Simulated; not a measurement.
## Li2Se (Fm-3m): V_Li, q = −1

Aim: the structure, spin and electronic states of V_Li in Li2Se (Fm-3m) with charge −1. The model is a cell of 384 host atoms with 1 Li taken out.

Program: an electronic-structure code. Level of theory: plane-wave PAW DFT, PBE; relaxation and single points of a defect supercell at fixed charge in a uniform background. Results are calculated unless marked as measured.

### 1. Starting point

The cell holds 383 atoms: 255 Li and 128 Se. Its edges and angles: a = 20.806 Å, b = 20.806 Å, c = 20.806 Å, α = 109.5°, β = 109.5°, γ = 109.5°. It derives from Li2Se (space group Fm-3m). Nearest the centre at fractional (0.500, 0.500, 0.625): Se189 at 2.60 Å, Se373 at 2.60 Å, Se276 at 2.60 Å, Se368 at 2.60 Å, Li357 at 3.00 Å, Li260 at 3.00 Å, Li356 at 3.00 Å, Li173 at 3.00 Å. The cell carries charge −1.

Screening for the image-charge correction: ε∞ = 4.40, ε0 = 8.24, computed on the host (DFPT, PBEsol).

The cell's shortest repeat is 20.8 Å.

### 2. The atoms on their starting sites, PBE

The cell holds 1 electron more than the neutral one, with a uniform background that keeps it neutral on the whole.

Contents of qm1.ideal/input.yaml:

```yaml
crystal:
  lattice:
    - [-6.00612139, 6.00612139, 6.00612139]
    - [6.00612139, -6.00612139, 6.00612139]
    - [6.00612139, 6.00612139, -6.00612139]
  atoms:
    - { symbol: Li, position: [0.0, 0.0, 0.25] }
    - { symbol: Li, position: [0.0, 0.25, 0.0] }
    - { symbol: Li, position: [0.0, 0.5, 0.75] }
    - { symbol: Li, position: [0.0, 0.75, 0.5] }
    - { symbol: Li, position: [0.25, 0.0, 0.0] }
    - { symbol: Li, position: [0.25, 0.25, 0.75] }
    - { symbol: Li, position: [0.25, 0.5, 0.5] }
    - { symbol: Li, position: [0.25, 0.75, 0.25] }
    - { symbol: Li, position: [0.5, 0.0, 0.75] }
    - { symbol: Li, position: [0.5, 0.25, 0.5] }
    - { symbol: Li, position: [0.5, 0.5, 0.25] }
    - { symbol: Li, position: [0.5, 0.75, 0.0] }
    - { symbol: Li, position: [0.75, 0.0, 0.5] }
    - { symbol: Li, position: [0.75, 0.25, 0.25] }
    - { symbol: Li, position: [0.75, 0.5, 0.0] }
    - { symbol: Li, position: [0.75, 0.75, 0.75] }
    - { symbol: Li, position: [0.0, 0.0, 0.75] }
    - { symbol: Li, position: [0.0, 0.25, 0.5] }
    - { symbol: Li, position: [0.0, 0.5, 0.25] }
    - { symbol: Li, position: [0.0, 0.75, 0.0] }
    - { symbol: Li, position: [0.25, 0.0, 0.5] }
    - { symbol: Li, position: [0.25, 0.25, 0.25] }
    - { symbol: Li, position: [0.25, 0.5, 0.0] }
    - { symbol: Li, position: [0.25, 0.75, 0.75] }
    - { symbol: Li, position: [0.5, 0.0, 0.25] }
    - { symbol: Li, position: [0.5, 0.25, 0.0] }
    - { symbol: Li, position: [0.5, 0.5, 0.75] }
    - { symbol: Li, position: [0.5, 0.75, 0.5] }
    - { symbol: Li, position: [0.75, 0.0, 0.0] }
    - { symbol: Li, position: [0.75, 0.25, 0.75] }
    - { symbol: Li, position: [0.75, 0.5, 0.5] }
    - { symbol: Li, position: [0.75, 0.75, 0.25] }
    - { symbol: Se, position: [0.0, 0.0, 0.0] }
    - { symbol: Se, position: [0.0, 0.25, 0.75] }
    - { symbol: Se, position: [0.0, 0.5, 0.5] }
    - { symbol: Se, position: [0.0, 0.75, 0.25] }
    - { symbol: Se, position: [0.25, 0.0, 0.75] }
    - { symbol: Se, position: [0.25, 0.25, 0.5] }
    - { symbol: Se, position: [0.25, 0.5, 0.25] }
    - { symbol: Se, position: [0.25, 0.75, 0.0] }
    - { symbol: Se, position: [0.5, 0.0, 0.5] }
    - { symbol: Se, position: [0.5, 0.25, 0.25] }
    - { symbol: Se, position: [0.5, 0.5, 0.0] }
    - { symbol: Se, position: [0.5, 0.75, 0.75] }
    - { symbol: Se, position: [0.75, 0.0, 0.25] }
    - { symbol: Se, position: [0.75, 0.25, 0.0] }
    - { symbol: Se, position: [0.75, 0.5, 0.75] }
    - { symbol: Se, position: [0.75, 0.75, 0.5] }
  supercell: [2, 2, 2]
  defects: [{ vacancy: 336 }]
total_charge: -1
basis:
  ecutwfc: 420
  xc_grid: 2
hamiltonian:
  xc: pbe
kpoints:
  mp_grid: { grid: [1, 1, 1] }
scf:
  occupations: { method: fermi_dirac, width: 0.01 }
  max_iter: 80
output:
  forces: true
  charged_corrections:
    epsilon: 4.4
    static_epsilon: 8.24
    defect_position: [0.5, 0.5, 0.625]
  eigenvalues: true
checkpoint:
  write: "../qm1.ideal.run"
  compress: false
  write_wavefunctions: false
  write_every: 100000
```

Launch:

```
dft run input.yaml --threads 32 --pin off --max-ram 84787MiB --backend cuda --events-out ev --progress --plain --runs-dir out --max-vram 78GiB
```

Numbers of over 12 decimals in the logs are rounded to 6 here.

Output:

```text
[... repeated set-up lines and file paths are left out, and long positions are rounded to six places ...]
Engine: dft, aarch64-unknown-linux-gnu
Pseudopotentials: kind: paw
Pseudopotential: Li, paw, valence charge 3, recommended cutoff 420 eV (normal), Li.paw
Pseudopotential: Se, paw, valence charge 16, recommended cutoff 420 eV (normal), Se.paw
Functional definition: PBE
  parameter kappa = 0.804
  parameter beta = 0.066725
  exchange = pbe_x(kappa = kappa, mu = beta*pi^2/3)
  correlation = pbe_c(beta = beta)
device memory: the entry about to start is reckoned to put 28.8 GiB on a device that reports 156.5 GiB free (of which the cap on the GPU budget leaves the run 78.0 GiB)
GPU FFT provider: cuFFT
GPU libraries: cuBLAS 13.8.1, cuFFT 12.4.0, cuSOLVER 12.3.2
GPU matrix products: emulated (plane waves: as basis.precision tells), large ones in fixed point in workspaces of 1.00 GiB
Crystal: 383 atoms, lattice volume = 6933.177 Å³
Basis set: ecut = 420 eV, 135641 PW (Γ), exchange–correlation on 288×288×288 points (8 copies of the dense FFT grid, shifted against one another)
Bands: 1790, of which v1, the nominal top of the filled ones, is band 1407 counted from 1 (1406 counted from 0)
Symmetry: 24 space group operations
Space group: I-43m (ITA 217), of the structure as read, at distance tolerance 1.9e-4 Å
k-points: 1
Non-local potential: Li, projectors of the file, l = 0: 3, l = 1: 2, l = 2: 1
Non-local potential: Se, projectors of the file, l = 0: 2, l = 1: 2, l = 2: 3, l = 3: 1
PAW form: soft (Blöchl's): semilocal exchange-correlation on the pseudo side does not see the compensation charge
PAW one-centre angular grid: Li, 110 points (default); XC on 64 Gauss nodes
PAW one-centre angular grid: Se, 590 points (default); XC on 64 Gauss nodes
Initial density: superposition of atomic densities (neutral atoms scaled as one to the charged cell's electrons: chi_scale 0, normalization atom), corrected by the library's trained network
Initial wavefunctions: pseudopotential atomic-orbital guess
GPU buffer pool allocated for 2985984 grid points (all kernels)
GPU transforms: local potential and band sums: pruned to the plane-wave sphere, on 144×144×144
Functional: x = pbe(κ = 0.804, μ = 0.219515), c = pbe(β = 0.066725)
SCF iter   1: F=—  HF=-752718.569281 eV  |Δ(HF+E_count)|=         —  Δρ=6.25e-4  dr2=5.47e-2  Hψ=6074
preconditioner: auto → Resta (q_TF=auto, 2.348 Å⁻¹)  ε∞=3.1  [insulator: Δε(μ)=2.622 eV  Ē_g=9.872 eV  σ=0.010 eV  W_gap=1.00  n_scr=1504 (ndim 8)  ℏωp=14.3 eV  f_vac=0.049  D(μ)=0.00/eV (n_scr^D=0)  ε∞_Penn≈3.1]
SCF iter   2: F=—  HF=-752718.485966 eV  |Δ(HF+E_count)|=   8.33e-2  Δρ=4.30e-4  dr2=1.63e-2  Hψ=3470
SCF iter   3: F=—  HF=-752718.489860 eV  |Δ(HF+E_count)|=   3.89e-3  Δρ=1.24e-4  dr2=1.56e-3  Hψ=2822
automatic band count: iteration 3 solves 1631 bands in place of 1790: the levels show a gap, and the empty bands left out lie too high to hold charge; the band table lists the bands solved (type scf.n_extra_bands for more)
SCF iter   4: F=—  HF=-752718.483213 eV  |Δ(HF+E_count)|=   6.65e-3  Δρ=5.42e-5  dr2=2.07e-4  Hψ=2818
SCF iter   5: F=—  HF=-752718.491960 eV  |Δ(HF+E_count)|=   8.75e-3  Δρ=1.61e-5  dr2=4.16e-5  Hψ=2818
SCF iter   6: F=—  HF=-752718.491574 eV  |Δ(HF+E_count)|=   3.85e-4  Δρ=5.79e-6  dr2=4.09e-6  Hψ=2818
SCF iter   7: F=—  HF=-752718.491575 eV  |Δ(HF+E_count)|=   4.67e-7  Δρ=2.15e-6  dr2=5.28e-7  Hψ=2818
SCF iter   8: F=-752718.491575 eV  HF=-752718.491575 eV  |Δ(HF+E_count)|=   4.93e-7  Δρ=6.71e-7  dr2=5.74e-8  Hψ=11464
SCF 1 converged in 8 iterations: F = -752718.491575 eV  dr2 = 5.74e-8
  greatest PAW one-centre occupation: 1.000 electrons in one spin orbital (limit 2), on the Se atom at site 274 (counted from 0), in its partial waves of l = 2
SCF converged after 8 iterations
Free energy (F): -752718.491575 eV
Harris-Foulkes:  -752718.491575 eV  (|F-HF|=2.90e-8)
Internal energy: -752718.491575 eV  (E = F + TS)
E sigma→0 (E₀):  -752718.491575 eV
Fermi energy:    5.078155 eV
--- Per-component energies (eV) ---
  E_band       = -75504.990983
  E_kinetic    = 20999.008380
  E_local      = -386744.380587  (includes V_loc(G=0)·N_el)
  E_nonlocal   = -84813.444398
  E_hartree    = 183257.205208
  E_xc         = -16266.334119
  E_vxc        = -16348.046245  (∫ρ·V_xc dr)
  E_paw        = -249961.357481  (= ΣΔE_a)
  E_vpaw       = 24887.408591  (= ΣTr[D̂ρ^β])
  E_aug_tail   = -0.055837  (compensation charges beyond the density's cutoff)
  E_ewald      = -219189.132740
  E_smearing   = -0.000000  (= −TS)
  E_closure    = -0.000000  (closes the sum)
  E_deformation_potential = -12.159384  (in the stress; not in F)
  Σ components = -752718.491575   (vs F -752718.491575, Δ=0.00e0)
--- Forces (eV/Å), atoms counted from 1 ---
  atom   1  Li     0.00613183     0.00613183     0.00613183
  atom   2  Li     0.00423580     0.00979378    -0.00108963
  [... 4 atoms left out ...]
  [... 377 more lines of this table ...]
  max |Σ_I F_I| component: 4.15e-16 eV/Å
--- Charged-cell corrections in eV (Makov–Payne, q = -1.000 e, ε = 4.400 of the electrons, 8.240 with the ions) ---
  F (periodic)     = -752718.491575  (uncorrected; the corrections below are reported, never added to it)
  E_corr1          = +0.247871  (monopole, q²α_M/2εL)
  F Makov-Payne    = n/a  (the rows are of the electrons' constant alone; dft place-levels tells what screens the charge)
  no potential alignment in this run, which stands beside a crystal: run the host's input off dft write-host-input, and read the two finished runs by dft place-levels (neither reads a slab, a wire or a sheet, whose cell leaves a vacuum)
--- Band table (eV) ---
  k-point 0: bands = ["-42.2874", "-42.2873", "-42.2873", "-42.2873", "-42.2872", "-42.2872", "-42.2872", "-42.2872", "-42.2871", [... rest cut ...]
```

It took 7 s on 1 × NVIDIA GB200 with 32 threads of Arm Neoverse V2, shared host; peak memory 2.4 GiB.

In the SCF lines HF is the Harris–Foulkes energy and dr2 the Hartree energy of the density residual, in eV; the loop may stop once dr2 is under the threshold and the program's other checks hold. Hψ counts applications of the Hamiltonian.

### 3. Geometry

Random displacements of about 0.05 Å break the site symmetry at the start, so that the relaxation can reach a distorted minimum if there is one.

qm1.relax/input.yaml, as its differences from qm1.ideal/input.yaml of step 2:

```diff
@@ -65,3 +65,3 @@
 scf:
-  occupations: { method: fermi_dirac, width: 0.01 }
+  occupations: { method: fixed }
   max_iter: 80
@@ -73,7 +73,10 @@
     defect_position: [0.5, 0.5, 0.625]
-  eigenvalues: true
+relax:
+  f_tol: 0.02
+  max_steps: 60
+  random_displacement: { amplitude: 0.05, seed: 25 }
 checkpoint:
-  write: "../qm1.ideal.run"
+  write: "../qm1.relax.run"
   compress: false
-  write_wavefunctions: false
+  write_wavefunctions: true
   write_every: 100000
```

Output:

```text
[...]
GPU FFT provider: cuFFT
GPU libraries: cuBLAS 13.8.1, cuFFT 12.4.0, cuSOLVER 12.3.2
[...]
Crystal: 383 atoms, lattice volume = 6933.177 Å³
Basis set: ecut = 420 eV, 135641 PW (Γ), exchange–correlation on 288×288×288 points (8 copies of the dense FFT grid, shifted against one another)
Bands: 1790, of which v1, the nominal top of the filled ones, is band 1407 counted from 1 (1406 counted from 0)
Symmetry: 1 space group operations
k-points: 1
[...]
GPU buffer pool allocated for 2985984 grid points (all kernels)
[...]
SCF iter   1: F=—  HF=-752717.058307 eV  |Δ(HF+E_count)|=         —  Δρ=6.48e-4  dr2=6.50e-2  Hψ=4841
[...]
SCF iter   6: F=-752716.935899 eV  HF=-752716.935898 eV  |Δ(HF+E_count)|=   2.72e-5  Δρ=3.43e-6  dr2=1.38e-6  Hψ=4603
SCF 1 converged in 6 iterations: F = -752716.935899 eV  dr2 = 1.38e-6
[...]
relax step   1: F+E_penalty+E_count = -752716.93589891 eV  Δ(F+E_penalty+E_count) = +0.000e0 eV  max|allowed force component| = 4.863e-1 eV/Å  Δτ_max = 0.0000 Å  (6 SCF iters, dr2 threshold 1.00e-5 eV, accepted)
[...]
relax step   2: F+E_penalty+E_count = -752718.66967505 eV  Δ(F+E_penalty+E_count) = -1.734e0 eV  max|allowed force component| = 2.210e-1 eV/Å  Δτ_max = 0.1916 Å  (6 SCF iters, dr2 threshold 1.48e-5 eV, accepted)
relax step   3: F+E_penalty+E_count = -752718.89118124 eV  Δ(F+E_penalty+E_count) = -2.215e-1 eV  max|allowed force component| = 1.817e-2 eV/Å  Δτ_max = 0.0718 Å  (6 SCF iters, dr2 threshold 3.05e-6 eV, accepted)
[...]
relax step   4: F+E_penalty+E_count = -752718.89118160 eV  Δ(F+E_penalty+E_count) = -3.655e-7 eV  max|allowed force component| = 1.808e-2 eV/Å  Δτ_max = 0.0000 Å  (3 SCF iters, accepted)
NSCF: frozen V_eff on 1 k-points
the band table was solved once a step of the walk had ended and its energy, with any forces and stress, was formed, with the checks that follow a solve (7145 applications of the Hamiltonian). They found nothing against the state; [...]
SCF converged after 3 iterations
Free energy (F): -752718.891182 eV
[...]
Internal energy: -752718.891182 eV  (E = F + TS)
E sigma→0 (E₀):  -752718.891182 eV
Fermi energy:    3.440196 eV
[...]
--- Forces (eV/Å), atoms counted from 1 ---
  atom   1  Li    -0.00019385    -0.00067972     0.00084580
  atom   2  Li     0.00288454     0.00587055    -0.00008089
  [... 4 atoms left out ...]
  [... 377 more lines of this table ...]
  max |Σ_I F_I| component: 4.80e-5 eV/Å
--- Charged-cell corrections in eV (Makov–Payne, q = -1.000 e, ε = 8.240) ---
[...]
E_corr1          = +0.132358  (monopole, q²α_M/2εL)
  F Makov-Payne    = -752718.758824  (F + E_corr1; no measured alignment; for a localised charge, not one spread in a band: unchecked)
[...]
--- Band table (eV) ---
[...]
--- Relaxed structure (4 steps of the walk, 4 accepted, 0 SCFs on fresh bases) ---
  F+E_penalty+E_count = -752718.89118160 eV   max|allowed force component| = 1.808e-2 eV/Å
  atoms:
    - { symbol: Li, position: [0.000388, 0.000340, 0.125400] }
    - { symbol: Li, position: [0.000221, 0.125215, 0.000145] }
    [... 4 atoms left out ...]
  [... 377 more lines of this table ...]
```

Run time: 18 s. Hardware: 1 × NVIDIA GB200 with 32 threads; peak memory 7.2 GiB.

The steps of the relaxation:

```
step  energy less that of the first step (eV)  largest force component (eV/Å)
   1                                   0.0000                          0.4863
   2                                  -1.7338                          0.2210
   3                                  -1.9553                          0.0182
   4                                  -1.9553                          0.0181
```

The atoms that moved most (Å, from the sites as typed, ahead of the random displacement):

```
 atom      dx      dy      dz  length
Li173  -0.004   0.195  -0.003   0.195
Li357  -0.001  -0.001  -0.191   0.191
 Li80  -0.002   0.000   0.190   0.190
Li353  -0.190   0.000   0.001   0.190
Li356  -0.001  -0.187   0.002   0.187
Li260   0.186   0.003   0.005   0.187
Se368  -0.068  -0.066   0.068   0.117
Se189   0.067  -0.064  -0.067   0.114
```

The largest force component ends at 0.0181 eV/Å, within the tolerance of 0.02 eV/Å. The energy fell by 1.96 eV, counted from the randomly displaced start.

The atoms nearest to the centre after the run:

```
 atom  distance (Å)
Se373         2.712
Se276         2.713
Se189         2.714
Se368         2.717
Li173         2.807
Li353         2.812
Li357         2.812
 Li80         2.813
Li356         2.816
Li260         2.818
```

### 4. Single point

The energy is taken again at one point at (¼, ¼, ¼), on the same structure. This run also reports how far each state near the gap is spread.

The sampling is now one point at (¼, ¼, ¼).

Contents of qm1.quarter/input.yaml:

```yaml
crystal:
  checkpoint: "../qm1.relax.run"
  host: checkpoint
total_charge: -1
basis:
  ecutwfc: 420
  xc_grid: 2
hamiltonian:
  xc: pbe
kpoints:
  mp_grid: { grid: [1, 1, 1], shift: [0.25, 0.25, 0.25] }
scf:
  occupations: { method: fermi_dirac, width: 0.01 }
  max_iter: 80
output:
  forces: true
  charged_corrections:
    epsilon: 4.4
    static_epsilon: 8.24
    defect_position: [0.5, 0.5, 0.625]
  eigenvalues: true
  eigenstates: { localisation: true }
checkpoint:
  read: "../qm1.relax.run"
  write: "../qm1.quarter.run"
  compress: false
  write_wavefunctions: false
  write_every: 100000
```

Output:

```text
[...]
crystal.checkpoint: the structure is that of <dir>, a `relax` run, at its step 4: its result, under pbe at a charge of -1 e; 383 atoms read, 0 with a starting moment; crystal.structure_sha256 for this input is
[...]
GPU FFT provider: cuFFT
GPU libraries: cuBLAS 13.8.1, cuFFT 12.4.0, cuSOLVER 12.3.2
[...]
Crystal: 383 atoms, lattice volume = 6933.177 Å³
Basis set: ecut = 420 eV, 135641 PW (Γ), exchange–correlation on 288×288×288 points (8 copies of the dense FFT grid, shifted against one another)
Bands: 1790, of which v1, the nominal top of the filled ones, is band 1407 counted from 1 (1406 counted from 0)
Symmetry: 1 space group operations
[...]
k-points: 1
[...]
GPU buffer pool allocated for 2985984 grid points (all kernels)
[...]
GPU projectors: on the FFT box's points about the atoms, with room for 2886658 of them (8 bands a pass); [...]
[...]
SCF iter   4: F=-752718.942021 eV  HF=-752718.942021 eV  |Δ(HF+E_count)|=   3.15e-7  Δρ=1.03e-6  dr2=9.17e-8  Hψ=9443
SCF 1 converged in 4 iterations: F = -752718.942021 eV  dr2 = 9.17e-8
[...]
SCF converged after 4 iterations
Free energy (F): -752718.942021 eV
[...]
Internal energy: -752718.942021 eV  (E = F + TS)
E sigma→0 (E₀):  -752718.942021 eV
Fermi energy:    5.092164 eV
[...]
--- Forces (eV/Å), atoms counted from 1 ---
  atom   1  Li    -0.00018492    -0.00067323     0.00085750
  atom   2  Li     0.00288605     0.00586774    -0.00007516
  [... 4 atoms left out ...]
  [... 377 more lines of this table ...]
  max |Σ_I F_I| component: 1.13e-5 eV/Å
[...]
E_corr1          = +0.247871  (monopole, q²α_M/2εL)
[...]
--- Band table (eV) ---
[...]
```

Elapsed: 30 s, on 1 × NVIDIA GB200 with 32 threads; peak memory 7.1 GiB.

Under PBE at one point at (¼, ¼, ¼) the largest force component on this structure is 0.02 eV/Å.

From eigenstates.tsv, first k-point; energies on the run's zero. The participation number counts the atoms that a state is spread over, of 383; bands count from 0.

```
spin  band  energy (eV)  occupation  participation  largest share on  share
both  1401        3.281        2.00          175.6             Se144   0.01
both  1402        3.284        2.00          173.5             Se190   0.01
both  1403        3.284        2.00          172.9             Se370   0.01
both  1404        3.381        2.00           48.2             Se189   0.09
both  1405        3.382        2.00           47.4             Se373   0.10
both  1406        3.384        2.00           43.8             Se276   0.11
both  1407        6.809        0.00          280.1              Li97   0.01
both  1408        6.811        0.00          307.0             Li201   0.01
both  1409        6.811        0.00          313.2             Li207   0.01
both  1410        6.813        0.00          286.5             Li114   0.01
both  1411        6.814        0.00          289.1             Li213   0.01
```

Under PBE at one point at (¼, ¼, ¼), the highest filled state is spread over 44 of 383 atoms, and the lowest empty one, 3.43 eV above it, is spread over 280 of 383 atoms.

From the caveats of place-levels on the PBE run of this state at one point at (¼, ¼, ¼), each cut to its opening words:

- charge −1: how wide its charge is, is not read beside other atoms or cores, and a band state would take no correction

### 5. Outcome

```yaml
charge: −1
total_moment: none, the run has no spin polarisation
energy_gained_in_the_first_finished_relaxation_of_this_state_as_set_up: 1.96 eV, from the randomly displaced start
largest_displacement_from_the_ideal_sites: 0.20 Å
atoms_nearest_to_the_centre: Se 2.71, Se 2.71, Se 2.71, Se 2.72, Li 2.81, Li 2.81, Li 2.81, Li 2.81, Li 2.82, Li 2.82 Å
correction_by_place_levels_image_charge_and_alignment_pbe: 0.15 eV
highest_filled_state_at_the_first_k_point: spread over 44 of 383 atoms
lowest_empty_state_at_the_first_k_point: 3.43 eV above it, spread over 280 of 383 atoms
```

**Reading.** At charge −1 the cell relaxes by 1.96 eV from its start (a figure that depends in part on that start) in its first finished relaxation; after the last one (PBE) atoms stand up to 0.20 Å from the ideal sites; at the first k-point the highest filled state is spread over 44 of 383 atoms and the lowest empty one lies 3.43 eV above it. place-levels (PBE) holds charge −1 at 0 μB, and puts (0/−1) at 0.13 eV above the valence top, with a gap of 2.98 eV. Counted from the ideal sites, the relaxation gains 0.40 eV. Under PBE, the energy fell by 1.955 eV from the randomly displaced start; against the sites as typed, Li173 ends farthest off, by 0.20 Å. What this leaves open: one k-point off the zone centre stands for the whole zone; PBE makes the gap too small and tends to spread out bound carriers.

[Logs are printed without paths, hosts, clocks, repeated set-up lines and the standing remarks that a program may print on its own settings, such as how far it seeks lower states.]

[Hosts, paths, dates, database ids (printed as entryN), source tags and the programs' standing remarks are cut or masked in the printed files.]

[A defect's name tells the site on which it was built; relaxed atoms can leave that site.]

[For some hosts the program warned that the k-mesh of the response run may be too coarse for force constants and the static dielectric constant; such warnings are not shown here.]
